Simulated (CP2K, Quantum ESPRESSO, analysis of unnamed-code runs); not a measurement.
# RbCl (Fm-3m):V_Cl, a ladder of methods on one cell (CP2K)

Question: at which Fermi levels does V_Cl in RbCl (Fm-3m) change its charge, and how much of the answer depends on the basis and the functional? The model is a cell of 64 host atoms with 1 Cl taken out.

Calculated with CP2K 2026.2; CP2K Gaussian and plane waves DFT, PBEsol, SR-DZVP basis, GTH potentials; charged supercells in a uniform background, point-charge correction with alignment at far sites; energies and band edges count from a defect-free reference that was run again at each level.

### Step 1. Set-up

The cell holds 63 atoms: 32 Rb and 31 Cl. Cell: a = 13.235 Å, b = 13.235 Å, c = 13.235 Å, α = 90.0°, β = 90.0°, γ = 90.0°. It derives from RbCl (space group Fm-3m). Nearest the centre at fractional (0.250, 0.500, 0.499): Rb12 at 3.30 Å, Rb28 at 3.30 Å, Rb27 at 3.30 Å, Rb25 at 3.30 Å, Rb19 at 3.30 Å, Rb56 at 3.31 Å, Cl21 at 4.65 Å, Cl31 at 4.66 Å.

Screening for the image-charge correction: ε∞ = 2.39, ε0 = 5.39, from a response run on this crystal (DFPT, PBEsol, Quantum ESPRESSO) at that run's own cell.

The cell's shortest repeat is 13.2 Å.

The lattice is that of the generated start and is not relaxed at this level, so the cell is under some stress. The defect cells started from host positions that belonged to a slightly different cell and were relaxed from there (far atoms can keep part of that offset, which is not corrected); the defect-free reference was therefore run again, with its atoms relaxed in this cell from the symmetric sites after random displacements of about 0.02 Å, and all energies, band edges, site potentials and the largest displacements by state count from it. The distances above are those of the first positions.

### Step 2. Band edges

Levels are counted from the valence top, which comes from the defect-free supercell, zone centre alone; the energy of the host comes from the defect-free supercell at the defects' own k-points, so that the host's part of the sampling error cancels.

The reference run again (same program, basis, grids and k-point as the defect cells; input and log not shown here) gives a total energy of -34055.305 eV, 0.013 eV below the mismatched cell, a highest filled level at -0.180 eV and a lowest empty one at 4.537 eV on its own zero.

The gap at this level is 4.72 eV.

Test of the sampling: at the zone centre alone the host's energy lies 7 meV an atom above its value on a dense mesh of the primitive cell, both taken in plane waves, close enough for the relaxations.

### Step 3. Relaxing each charge state

Each state starts from the atoms near the defect displaced at random, so that no symmetry of the ideal site is imposed. An odd electron count needs spin polarisation, and the total moment is held fixed to keep the state apart from its neighbours in spin. Basis functions without a nucleus stand at the vacant site, for electrons that may collect there. Charge 0 is shown in full.

The input, defect.inp:

```
&GLOBAL
  PROJECT defect
  RUN_TYPE GEO_OPT
  PRINT_LEVEL LOW
&END GLOBAL
&FORCE_EVAL
  METHOD QS
  &DFT
    BASIS_SET_FILE_NAME BASIS_MOLOPT
    POTENTIAL_FILE_NAME GTH_POTENTIALS
    UKS T
    MULTIPLICITY 2
    &MGRID
      CUTOFF 500
      REL_CUTOFF 45
      NGRIDS 5
    &END MGRID
    &QS
      METHOD GPW
      EPS_DEFAULT 1.0E-10
      EXTRAPOLATION USE_PREV_P
    &END QS
    &SCF
      SCF_GUESS ATOMIC
      EPS_SCF 1.0E-5
      MAX_SCF 150
      ADDED_MOS 16 16
      CHOLESKY OFF
      EPS_EIGVAL 1.0E-7
      &DIAGONALIZATION ON
        ALGORITHM STANDARD
      &END DIAGONALIZATION
      &MIXING ON
        METHOD BROYDEN_MIXING
        ALPHA 0.2
        BETA 1.5
        NBUFFER 8
      &END MIXING
      &SMEAR ON
        METHOD FERMI_DIRAC
        ELECTRONIC_TEMPERATURE [K] 116.045
        FIXED_MAGNETIC_MOMENT 1
      &END SMEAR
    &END SCF
    &XC
      &XC_FUNCTIONAL
        &GGA_X_PBE_SOL
        &END GGA_X_PBE_SOL
        &GGA_C_PBE_SOL
        &END GGA_C_PBE_SOL
      &END XC_FUNCTIONAL
    &END XC
    &PRINT
      &KPOINTS ON
      &END KPOINTS
      &MULLIKEN ON
        &EACH
          QS_SCF 0
          GEO_OPT 0
          CELL_OPT 0
          MD 0
        &END EACH
        ADD_LAST NUMERIC
      &END MULLIKEN
      &MO ON
        ENERGIES T
        OCCUPATION_NUMBERS T
        &EACH
          QS_SCF 0
          GEO_OPT 0
          CELL_OPT 0
          MD 0
        &END EACH
        ADD_LAST NUMERIC
      &END MO
      &E_DENSITY_CUBE ON
        STRIDE 2 2 2
        &EACH
          QS_SCF 0
          GEO_OPT 0
          CELL_OPT 0
          MD 0
        &END EACH
        ADD_LAST NUMERIC
      &END E_DENSITY_CUBE
      &V_HARTREE_CUBE ON
        STRIDE 2 2 2
        &EACH
          QS_SCF 0
          GEO_OPT 0
          CELL_OPT 0
          MD 0
        &END EACH
        ADD_LAST NUMERIC
      &END V_HARTREE_CUBE
    &END PRINT
  &END DFT
  &SUBSYS
    &CELL
      A 13.2348292000 0.0000000000 0.0000000000
      B 0.0000000000 13.2348292000 0.0000000000
      C 0.0000000000 0.0000000000 13.2348292000
      PERIODIC XYZ
    &END CELL
    &COORD
      Rb  0.0063094031 0.0195878406 0.0080882937
      Rb  0.0217664031 3.3231698406 3.3192012938
      Rb  3.3171284031 0.0148568406 3.3083212937
      Rb  3.3043524031 3.3149748406 0.0090852937
      Cl  0.0223204031 0.0220358406 3.3083162937
      Cl  -0.0019015969 3.3264948406 0.0168842937
      Cl  3.3068024031 0.0093818406 0.0091662937
      Cl  3.3241344031 3.3139478406 3.3156672937
      Rb  0.0101614031 0.0072098406 6.6044682938
      Rb  0.0151894031 3.3056358406 9.9192242938
      Rb  3.3138034031 0.0111638406 9.9127002937
      Rb  3.3622932960 3.3010693883 6.6005406766
      Cl  0.0150824031 0.0024518406 9.9123062937
      Cl  0.0183154031 3.3055718406 6.6192532937
      Cl  3.3083584031 0.0141678406 6.6089122938
      Cl  3.3166754031 3.3102908406 9.9190432938
      Rb  0.0133574031 6.6206948406 0.0251192937
      Rb  0.0084544031 9.9255068406 3.3051562938
      Rb  3.3507586023 6.6026612796 3.2653819383
      Rb  3.3034234031 9.9164048406 -0.0045367063
      Cl  0.0150834031 6.6241808406 3.3243282938
      Cl  0.0017014031 9.9271168406 0.0088572937
      Cl  3.3174014031 6.6139798406 0.0025932937
      Cl  3.3063674031 9.9186118406 3.2977262937
      Rb  0.0332545309 6.6447404941 6.6079337476
      Rb  0.0140924031 9.9076578406 9.9071632938
      Rb  3.3499848470 6.5882745790 9.8804021949
      Rb  3.3477701755 9.8998405754 6.5962833081
      Cl  0.0162234031 6.6062938406 9.9272862938
      Cl  0.0030784031 9.9065838406 6.6077942938
      Cl  3.3205574031 9.9090758406 9.9033692937
      Rb  6.6053494031 -0.0048621594 0.0174772937
      Rb  6.6195784031 3.3100558406 3.3139392937
      Rb  9.9159914031 0.0226718406 3.3167882937
      Rb  9.9078494031 3.3131688406 0.0215222937
      Cl  6.6193904031 0.0088598406 3.3155972938
      Cl  6.6066674031 3.2955898406 0.0150542937
      Cl  9.9074244031 0.0121558406 0.0144372937
      Cl  9.9222804031 3.3282438406 3.3252192938
      Rb  6.6070914031 0.0130858406 6.6185442938
      Rb  6.6206124031 3.3032878406 9.9177612938
      Rb  9.9172724031 0.0050778406 9.9186772938
      Rb  9.9178524031 3.3161488406 6.6263382937
      Cl  6.6168554031 0.0052598406 9.9199862938
      Cl  6.6189104031 3.3140418406 6.6190522937
      Cl  9.9105454031 0.0164318406 6.6178342937
      Cl  9.9137224031 3.3098698406 9.9255922938
      Rb  6.6167794031 6.5966328406 0.0086432937
      Rb  6.6059344031 9.9109238406 3.3090892937
      Rb  9.9238564031 6.6228548406 3.3196532937
      Rb  9.9074624031 9.9147298406 0.0010492937
      Cl  6.6190074031 6.6152218406 3.3104722937
      Cl  6.6026374031 9.8970748406 0.0083622937
      Cl  9.9175814031 6.6144758406 0.0209262937
      Cl  9.9092324031 9.9318978406 3.3083962937
      Rb  6.5641264527 6.6061707959 6.6013176321
      Rb  6.6155614031 9.9043928406 9.9104232938
      Rb  9.9206264031 6.6070948406 9.9203642937
      Rb  9.9059764031 9.9193718406 6.6053302938
      Cl  6.6252444031 6.6072898406 9.9121732937
      Cl  6.6067444031 9.9164138406 6.6109352937
      Cl  9.9089354031 6.6167198406 6.6218412938
      Cl  9.9247104031 9.9111238406 9.9036942938
      Clg 3.3068964031 6.6161158406 6.6052862937
    &END COORD
    &KIND Clg
      ELEMENT Cl
      BASIS_SET DZVP-MOLOPT-SR-GTH-q7
      GHOST T
    &END KIND
    &KIND Rb
      BASIS_SET DZVP-MOLOPT-SR-GTH-q9
      POTENTIAL GTH-PBE-q9
    &END KIND
    &KIND Cl
      BASIS_SET DZVP-MOLOPT-SR-GTH-q7
      POTENTIAL GTH-PBE-q7
    &END KIND
    &PRINT
      &ATOMIC_COORDINATES ON
      &END ATOMIC_COORDINATES
      &CELL ON
      &END CELL
    &END PRINT
  &END SUBSYS
  &PRINT
    &FORCES ON
    &END FORCES
  &END PRINT
&END FORCE_EVAL
&MOTION
  &GEO_OPT
    OPTIMIZER BFGS
    MAX_ITER 80
    MAX_FORCE [eV*angstrom^-1] 0.04
    RMS_FORCE [eV*angstrom^-1] 0.04
    MAX_DR 5.0E-2
    RMS_DR 3.0E-2
  &END GEO_OPT
  &CONSTRAINT
    &FIXED_ATOMS
      LIST 64
    &END FIXED_ATOMS
  &END CONSTRAINT
  &PRINT
    &TRAJECTORY ON
    &END TRAJECTORY
    &CELL ON
    &END CELL
    &FORCES ON
    &END FORCES
    &RESTART OFF
    &END RESTART
    &RESTART_HISTORY OFF
    &END RESTART_HISTORY
  &END PRINT
&END MOTION
```

The run is started by

```bash
> OMP_NUM_THREADS=1 cp2k.psmp -i defect.inp -o defect.out
```

Numbers of over 12 decimals in the logs are rounded to 6 here.

Log:

```text
CP2K| version string:                                       CP2K version 2026.2
 CP2K| Input file name                                                defect.inp

[...]
GLOBAL| Basis set file name                                        BASIS_MOLOPT
 GLOBAL| Potential file name                                      GTH_POTENTIALS
[...]
GLOBAL| Project name                                                     defect
 GLOBAL| Run type                                                        GEO_OPT
[...]
GLOBAL| Total number of message passing processes                             1
 GLOBAL| Number of threads for this process                                    1
[...]
CELL| Volume [angstrom^3]:                                          2318.221999
 CELL| Vector a [angstrom]:      13.235     0.000     0.000   |a| =    13.234829
 CELL| Vector b [angstrom]:       0.000    13.235     0.000   |b| =    13.234829
 CELL| Vector c [angstrom]:       0.000     0.000    13.235   |c| =    13.234829
 CELL| Angle (b,c), alpha [degree]:                                    90.000000
 CELL| Angle (a,c), beta  [degree]:                                    90.000000
 CELL| Angle (a,b), gamma [degree]:                                    90.000000
 CELL| Numerically orthorhombic:                                             YES
 CELL| Periodicity                                                           XYZ

[...]
TOTAL NUMBERS AND MAXIMUM NUMBERS

  Total number of            - Atomic kinds:                                   3
                             - Atoms:                                         64
                             - Shell sets:                                    64
                             - Shells:                                       352
                             - Primitive Cartesian functions:                352
                             - Cartesian basis functions:                    928
                             - Spherical basis functions:                    864

  Maximum angular momentum of- Orbital basis functions:                        2
                             - Local part of the GTH pseudopotential:          2
                             - Non-local part of the GTH pseudopotential:      3

 MODULE QUICKSTEP: ATOMIC COORDINATES IN ANGSTROM

   Atom Kind Element         X             Y             Z       Z(eff)     Mass
[... as in the input ...]

 SCF PARAMETERS         Density guess:                                    ATOMIC
                        --------------------------------------------------------
                        max_scf:                                             150
                        max_scf_history:                                       0
                        max_diis:                                              4
                        --------------------------------------------------------
                        eps_scf:                                        1.00E-05
                        eps_scf_history:                                0.00E+00
                        eps_diis:                                       1.00E-01
                        eps_eigval:                                     1.00E-07
                        --------------------------------------------------------
                        level_shift [a.u.]:                             0.000000
                        added MOs                                        16   16
                        --------------------------------------------------------
                        Mixing method:                            BROYDEN_MIXING
                                                charge density mixing in g-space
                        --------------------------------------------------------
                        Smear method:                                FERMI_DIRAC
                        Electronic temperature [K]:                        116.0
                        Electronic temperature [a.u.]:                  3.67E-04
                        Accuracy threshold:                             1.00E-10
                        Fixed magnetic moment set to:                        1.0
                        --------------------------------------------------------
                        No outer SCF

 BFGS| Use rational function optimization for step estimation:                NO
 BFGS| Use model Hessian for initial guess:                                  YES
 BFGS| Restart Hessian:                                                       NO
 BFGS| Trust radius:                                                       0.472

[...]
***                     STARTING GEOMETRY OPTIMIZATION                      ***
 ***                                   BFGS                                  ***
[...]
Extrapolation method: initial_guess

 Spin 1

 Number of electrons:                                                        253
 Number of occupied orbitals:                                                253
 Number of molecular orbitals:                                               269

 Spin 2

 Number of electrons:                                                        252
 Number of occupied orbitals:                                                252
[...]
***                    GEOMETRY OPTIMIZATION COMPLETED                      ***
[...]
write_final_structure: Optimization converged, writing XYZ file gladly:
  defect-FINAL-1_3.xyz

 write_final_structure: Optimization converged, writing CIF file gladly:
  defect-FINAL-1_3.cif

 write_final_structure: Done!

                    Reevaluating energy at the minimum

 Extrapolation method: previous_p

 Spin 1

 Number of electrons:                                                        253
 Number of occupied orbitals:                                                253
 Number of molecular orbitals:                                               269

 Spin 2

 Number of electrons:                                                        252
 Number of occupied orbitals:                                                252
 Number of molecular orbitals:                                               268

 Number of orbital functions:                                                864
 Number of independent orbital functions:                                    864

 SCF WAVEFUNCTION OPTIMIZATION

  Step     Update method    Convergence         Total energy    Change
  ------------------------------------------------------------------------------
     1 Broy./Diag. 0.20E+00     0.00003036     -1236.4307666566 -1.24E+03
     2 Broy./Diag. 0.20E+00     0.00000053     -1236.4307568285  9.83E-06

  *** SCF run converged in     2 steps ***

  Electronic density on regular grids:       -504.9999999998        0.0000000002
  Core density on regular grids:              504.9999999498       -0.0000000502
  Total charge density on r-space grids:       -0.0000000500
  Total charge density g-space grids:          -0.0000000500

  Overlap energy of the core charge distribution:               0.000000
  Self energy of the core charge distribution:              -2537.350680
  Core Hamiltonian energy:                                    571.380538
  Hartree energy:                                             937.891425
  Exchange-correlation energy:                               -208.352040
  Electronic entropic energy:                                  -0.000000
  Fermi energy:                                                 0.152652

  Total energy:                                             -1236.430757
  Total energy (extrapolated to T->0):                      -1236.430757

 MO| ALPHA EIGENVALUES AND OCCUPATION NUMBERS
 MO|
 MO|  Index      Eigenvalue [a.u.]        Eigenvalue [eV]             Occupation
 [... lower levels ...]
 MO|    244              -0.011465              -0.311982               1.000000
 MO|    245              -0.011442              -0.311345               1.000000
 MO|    246              -0.011426              -0.310911               1.000000
 MO|    247              -0.011367              -0.309319               1.000000
 MO|    248              -0.011346              -0.308735               1.000000
 MO|    249              -0.011322              -0.308094               1.000000
 MO|    250              -0.009102              -0.247670               1.000000
 MO|    251              -0.009085              -0.247211               1.000000
 MO|    252              -0.009080              -0.247082               1.000000
 MO|    253               0.138751               3.775594               1.000000
[...]
MO| Sum:                                                             253.000000
 MO| E(Fermi):            0.162777 a.u.          4.429384 eV
 MO| Band gap:            0.035744 a.u.          0.972638 eV

 MO| BETA EIGENVALUES AND OCCUPATION NUMBERS
 MO|
 MO|  Index      Eigenvalue [a.u.]        Eigenvalue [eV]             Occupation
 [... lower levels ...]
[...]
MO|    264               0.236288               6.429714               0.000000
 MO|    265               0.236357               6.431609               0.000000
 MO|    266               0.236495               6.435362               0.000000
 MO|    267               0.245790               6.688283               0.000000
 MO|    268               0.245813               6.688920               0.000000
 MO| Sum:                                                             252.000000
 MO| E(Fermi):            0.142527 a.u.          3.878366 eV
 MO| Band gap:            0.163280 a.u.          4.443076 eV

  Integrated spin density:                                          1.0000000000
  Integrated absolute spin density:                                 1.0228936531

 The sum of alpha and beta density is written in Cube    file format to the file:

 defect-ELECTRON_DENSITY-1_3.cube

 The spin density is written in Cube    file format to the file:

 defect-SPIN_DENSITY-1_3.cube

 !-----------------------------------------------------------------------------!
                     Mulliken Population Analysis

 #  Atom  Element  Kind  Atomic population (alpha,beta) Net charge  Spin moment
       1     Rb       1         4.225583     4.230131     0.544287    -0.004548
       2     Rb       1         4.222692     4.231817     0.545491    -0.009125
       3     Rb       1         4.229601     4.228740     0.541658     0.000861
       4     Rb       1         4.229773     4.228897     0.541330     0.000875
       5     Cl       2         3.768414     3.768777    -0.537191    -0.000363
       6     Cl       2         3.768444     3.768806    -0.537250    -0.000362
       7     Cl       2         3.768364     3.768860    -0.537224    -0.000496
       8     Cl       2         3.764898     3.766470    -0.531368    -0.001571
       9     Rb       1         4.229499     4.228465     0.542035     0.001034
      10     Rb       1         4.222219     4.231512     0.546269    -0.009293
[...]
60     Cl       2         3.764945     3.766513    -0.531458    -0.001569
      61     Cl       2         3.764929     3.766502    -0.531432    -0.001573
      62     Cl       2         3.764747     3.766907    -0.531654    -0.002160
      63     Cl       2         3.768504     3.768865    -0.537369    -0.000362
      64     Cl       3         0.054101    -0.003312    -0.050789     0.057413
 # Total charge and spin      253.000000   252.000000    -0.000000     1.000000

 !-----------------------------------------------------------------------------!

 ENERGY| Total FORCE_EVAL ( QS ) energy [hartree]          -1236.430757
```

It took 47 min on 1 thread of Arm Neoverse V1, shared host; peak memory 6.2 GiB.

The steps and moves of this run count from the displaced start.

Relaxation path:

| step | energy less that of the first step (eV) |
| --- | --- |
| 0 | 0.0000 |
| 1 | -0.0190 |
| 2 | -0.0549 |
| 3 | -0.0564 |

The atoms that moved most (Å):

| atom | dx | dy | dz | length |
| --- | --- | --- | --- | --- |
| Rb56 | 0.102 | 0.007 | 0.010 | 0.102 |
| Rb27 | -0.032 | 0.020 | 0.092 | 0.100 |
| Rb28 | -0.038 | 0.084 | 0.007 | 0.093 |
| Rb25 | -0.085 | -0.030 | 0.012 | 0.090 |
| Rb12 | -0.047 | -0.056 | 0.013 | 0.074 |
| Rb19 | -0.034 | 0.014 | -0.036 | 0.051 |
| Rb17 | -0.016 | 0.002 | -0.022 | 0.028 |
| Rb57 | 0.007 | 0.017 | 0.015 | 0.024 |

The atoms nearest to the centre after the run:

| atom | distance (Å) |
| --- | --- |
| Rb25 | 3.358 |
| Rb56 | 3.359 |
| Rb27 | 3.367 |
| Rb28 | 3.368 |
| Rb12 | 3.371 |
| Rb19 | 3.376 |
| Cl21 | 4.641 |
| Cl14 | 4.648 |
| Cl8 | 4.656 |
| Cl31 | 4.657 |
| Cl24 | 4.664 |
| Cl30 | 4.664 |
| Cl29 | 4.665 |
| Cl61 | 4.665 |
| Cl52 | 4.666 |
| Cl45 | 4.672 |

(Continued in part 2 of 2.)

[Logs are printed without paths, hosts, clocks, repeated set-up lines and the standing remarks that a program may print on its own settings, such as how far it seeks lower states.]

[Hosts, paths, dates, database ids (printed as entryN), source tags and the programs' standing remarks are cut or masked in the printed files.]

[For some hosts the program warned that the k-mesh of the response run may be too coarse for force constants and the static dielectric constant; such warnings are not shown here.]

[Charge tables in the logs are Mulliken or Hirshfeld populations, whose sizes and signs can differ; where basis functions stand at a vacancy, SIESTA counts their charge against the missing atom's valence.]

[In relaxation paths of CP2K, step 0 can be the structure after the first move, since the trajectory file begins there, and the last row can be the final structure solved once more.]

[This study's Quantum ESPRESSO runs used version 7.5.]
